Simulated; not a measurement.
# How many bands does the GW gap of FeS2 (Marcasite) need?, part 2 of 2

Wanted: a G0W0 gap for FeS2 (Marcasite) that is converged in bands and cutoff, or an estimate of the limit.

G0W0 on PBE, plane waves, PAW. Known limits of the many-body steps: not at the basis limit; no spin polarisation; d states lean on the start; coarse k mesh.

So far. Step 4 (638 empty bands, screening to 230 eV): Against the run with 4×4×6 mesh, 296 empty bands, screening to 138 eV, the gap moves by −0.05 eV. Step 5 (Changing the k mesh: 4×2×4 mesh, 296 empty bands …): Against the run with 4×4×6 mesh, 296 empty bands, screening to 138 eV, the gap moves by −0.014 eV. A band edge is found at another k point on this mesh.

The database entry behind the starting cell differs from later determinations by our own check (an axis about 0.6 % short against later determinations), so it need not match the best structure at ambient conditions.

In doubt: one-shot GW on d or f shells is unsure (steps 2, 3, 4, 5, 6, 7), so the values of those runs are not to be relied on.

**6. Changing the frequency model: 4×4×6 mesh, 638 empty bands, screening to 230 eV, plasmon pole**

A plasmon pole stands in for the full frequency dependence of the screening; this run shows what that costs in accuracy. Bands and cutoff differ from the step before, so it is read against an earlier run that matches them.

Contents of input.yaml:

```yaml
crystal:
  lattice:
    - [4.44, 0.0, 0.0]
    - [0.0, 5.39, 0.0]
    - [0.0, 0.0, 3.37]
  atoms:
    - { symbol: Fe, position: [0.0, 0.0, 0.0] }
    - { symbol: Fe, position: [0.5, 0.5, 0.5] }
    - { symbol: S, position: [0.203, 0.375, 0.0] }
    - { symbol: S, position: [0.297, 0.875, 0.5] }
    - { symbol: S, position: [0.797, 0.625, 0.0] }
    - { symbol: S, position: [0.703, 0.125, 0.5] }
kpoints:
  mp_grid: { grid: [4, 4, 6] }
hamiltonian:
  xc: pbe
scf:
  occupations: { method: fixed }
gw:
  n_empty_bands: 638
  ecut_chi: 230.0
  qp_bands: [v2, c2]
  qp_kpoints: band_edges
  screening: { model: godby_needs }
```

Command:

```sh
> dft run input.yaml --threads 3 --pin off --max-ram 92160MiB --backend cuda --events-out ev --progress --plain --runs-dir out --devices 1 --max-vram 13GiB  # rebuilt from the run's record
```

Numbers of over 12 decimals in the logs are rounded to 6 here.

What it wrote:

```text
GPUs: using 1 of 1 available (devices: 1).
[...]
GPU FFT provider: cuFFT
GPU libraries: cuBLAS 13.8.2, cuFFT 12.4.0, cuSOLVER 12.3.4
Crystal: 6 atoms, lattice volume = 80.649 Å³
Basis set: ecut = 420 eV, 1587 PW (Γ)
Bands: 34, of which v1, the nominal top of the filled ones, is band 28 counted from 1 (27 counted from 0)
Symmetry: 8 space group operations
[...]
k-points: 36 of 96
[...]
1    30     14.2248   -24.5810    -4.1373   -29.6184  0.7193    15.1280    15.1250  root
[...]
35    27     12.3421   -36.1693     6.7687   -30.1644  0.7054    13.1018    13.1059  root
    35    28     12.3421   -36.1693     6.7687   -30.1644  0.7054    13.1018    13.1059  root
    35    29     14.2805   -15.4721    -3.6760   -19.4299  0.7667    14.5625    14.5622  root
    35    30     14.2805   -15.4721    -3.6760   -19.4299  0.7667    14.5625    14.5622  root
[key lines of the parts left out:]
SCF converged after 8 iterations
Free energy (F): -12572.406129 eV
Fermi energy:    12.659727 eV
```

The job ended after 3.5 min (1 × NVIDIA H100 80GB HBM3 (shared by 6 runs) with 3 threads of AMD EPYC 7R13 (Zen 3), shared host; peak memory 5.5 GiB).

Numbers from this step:

```
bands summed                                 : 666
plasmon-pole fit frequency                   : 30.94 eV
RPA ε∞ on this mesh (eigenvalues)            : 18.00, 19.92, 20.76
plane waves in the screening matrix          : 631
G0W0 gap on the mesh                         : 0.5396 eV
k of the valence top                         : 0, 0, 0.3333
k of the conduction bottom                   : 0, 0, 0
starting gap on the mesh                     : 0.9165 eV
least direct G0W0 gap on the computed points : 0.9249 eV
```

Against the run with 4×4×6 mesh, 638 empty bands, screening to 230 eV, the gap moves by −0.17 eV.

**7. Changing the files and raising the bands: 4×4×6 mesh, 946 empty bands, screening to 299 eV, hard PAW files**

Other atomic data (hard PAW) test the pseudisation: the cutoff goes from 420 to 844 eV, with the same valence electrons. Bands and screening cutoff change too, so the step is no clean test of the files.

input.yaml, as its differences from that of step 6:

```diff
@@ -16,2 +16,3 @@
   xc: pbe
+  pseudopotentials: { kind: paw, source: dft }
 scf:
@@ -19,6 +20,6 @@
 gw:
-  n_empty_bands: 638
-  ecut_chi: 230.0
+  n_empty_bands: 946
+  ecut_chi: 299.0
   qp_bands: [v2, c2]
   qp_kpoints: band_edges
-  screening: { model: godby_needs }
+  screening: { model: contour_deformation }
```

What it wrote:

```text
GPUs: using 1 of 1 available (devices: 1).
[...]
GPU FFT provider: cuFFT
GPU libraries: cuBLAS 13.8.2, cuFFT 12.4.0, cuSOLVER 12.3.4
Crystal: 6 atoms, lattice volume = 80.649 Å³
Basis set: ecut = 844 eV, 4467 PW (Γ)
Bands: 34, of which v1, the nominal top of the filled ones, is band 28 counted from 1 (27 counted from 0)
Symmetry: 8 space group operations
[...]
k-points: 36 of 96
[...]
1    30     14.3680   -24.5840    -4.5904   -29.6135  0.6616    14.8123    14.8071  root
[...]
35    27     12.4851   -36.1686     6.3540   -30.1584  0.6234    12.8243    12.8289  root
    35    28     12.4851   -36.1686     6.3540   -30.1584  0.6234    12.8243    12.8289  root
    35    29     14.4248   -15.4774    -3.8666   -19.4341  0.7233    14.5150    14.5148  root
    35    30     14.4248   -15.4774    -3.8666   -19.4341  0.7233    14.5150    14.5148  root
[key lines of the parts left out:]
SCF converged after 12 iterations
Free energy (F): -12576.964354 eV
Fermi energy:    12.802999 eV
```

Run time: 8.1 min. Hardware: 1 × NVIDIA H100 80GB HBM3 (shared by 6 runs) with 3 threads; peak memory 8.9 GiB; 15 min of CPU time.

This step gave:

```
bands summed                                 : 974
RPA ε∞ on this mesh (eigenvalues)            : 18.00, 19.93, 20.76
plane waves in the screening matrix          : 943
G0W0 gap on the mesh                         : 0.8665 eV
k of the valence top                         : 0, 0, 0.3333
k of the conduction bottom                   : 0, 0, 0
starting gap on the mesh                     : 0.9155 eV
least direct G0W0 gap on the computed points : 1.206 eV
```

Against the run with 4×4×6 mesh, 638 empty bands, screening to 230 eV, the gap moves by +0.16 eV.

**8. The runs together**

Times are wall times on 1 × NVIDIA H100 80GB HBM3 (shared by 6 runs) with 3 threads of AMD EPYC 7R13 (Zen 3), shared host, good to a factor of about two.

```
 mesh        files            frequency  bands summed  cutoff (eV)  start (eV)  G0W0 (eV)     time  host memory (GiB)
4×4×6  default PAW  contour deformation           132           69       0.916      0.981     27 s                1.3
4×4×6  default PAW  contour deformation           324          138       0.916      0.763     58 s                1.9
4×4×6  default PAW  contour deformation           666          230       0.916      0.708  3.3 min                4.2
4×2×4  default PAW  contour deformation           324          138       0.899      0.749     25 s                1.5
4×4×6  default PAW         plasmon pole           666          230       0.916      0.540  3.5 min                5.5
4×4×6     hard PAW  contour deformation           974          299       0.915      0.867  8.1 min                8.9
```

The parts of the quasiparticle energy at the two band edges (eV; QP = start + Σx + Σc − Vxc):

| run | edge | start | Σx | Σc | Vxc | Z | QP |
| --- | --- | --- | --- | --- | --- | --- | --- |
| 132 bands | valence top | 12.66 | -30.88 | 4.57 | -26.99 | 0.68 | 13.34 |
| 132 bands | conduction bottom | 13.86 | -11.95 | -3.31 | -15.71 | 0.76 | 14.33 |
| 324 bands | valence top | 12.60 | -34.93 | 6.14 | -29.38 | 0.65 | 13.19 |
| 324 bands | conduction bottom | 13.86 | -11.95 | -3.68 | -15.71 | 0.75 | 13.95 |
| 666 bands | valence top | 12.60 | -34.93 | 6.03 | -29.38 | 0.64 | 13.08 |
| 666 bands | conduction bottom | 13.86 | -11.95 | -3.84 | -15.71 | 0.75 | 13.79 |

 Where G0W0 reorders the edges (132 bands, 324 bands and 666 bands), the two states listed lie further apart at the start than the starting gap.

**9. Outcome**

```json
{
  "132 bands, 69 eV": "0.981 eV",
  "324 bands, 138 eV": "0.763 eV",
  "666 bands, 230 eV": "0.708 eV",
  "estimated limit in bands and cutoff": "0.66 eV",
  "mesh and start": "4×4×6, PBE"
}
```

What this shows: A line in one over the bands through the two highest rungs gives 0.66 eV, −0.05 eV from the top rung; the pair below can't check it, so it is rough. The rungs stand 0.32 eV (132 bands), 0.11 eV (324 bands) and 0.05 eV (666 bands) from it. From 132 to 666 bands the gap moves by −0.27 eV while the time grows 7.3-fold. On the 4×2×4 mesh in place of 4×4×6 the gap differs by −0.01 eV, of which −0.02 eV is already in the start. The plasmon-pole model gives −0.17 eV against contour deformation, 81 % of the correction (the least direct gap moves by −0.13 eV), and saved no time in this program. With hard PAW files and 974 bands the gap is 0.87 eV; the line for the default PAW files gives 0.69 eV at that count, a difference of +0.17 eV that holds the line's own error too. The cheapest rung within 0.1 eV of this estimate is that with 666 bands (3.3 min). The 4×4×6 mesh misses a band edge: over a band path and its finer mesh (run apart) the PBE gap is 0.82 eV, so the G0W0 gap over the zone may lie about 0.09 eV below its value on the mesh. The 4×4×6 mesh is coarse for this cell (its supercell is 18 Å along the shortest edge). The RPA ε∞ on it, from the PBE start, is 18.00, 19.92 and 20.76; such meshes misread the long-range screening, most where the gap is narrow. The runs have no spin polarisation. For a closed low-spin shell that is the natural state; where a d or f shell is open it is a constraint, and the gap is then not the crystal's own. With d states at the gap, one-shot GW leans hard on its start.

[Paths, hosts, dates, memory and timing lines, banners, echoed tables and standing remarks are left out of the program output.]

[Logs are printed without paths, hosts, clocks, repeated set-up lines and the standing remarks that a program may print on its own settings, such as how far it seeks lower states.]

[Runs of the session that timed out or met a known fault of the program may be left out.]

[Cells called generated may have been cut or substituted from an entry of the Crystallography Open Database or the Materials Project.]

[Hosts, paths, dates, database ids (printed as entryN), source tags and the programs' standing remarks are cut or masked in the printed files.]
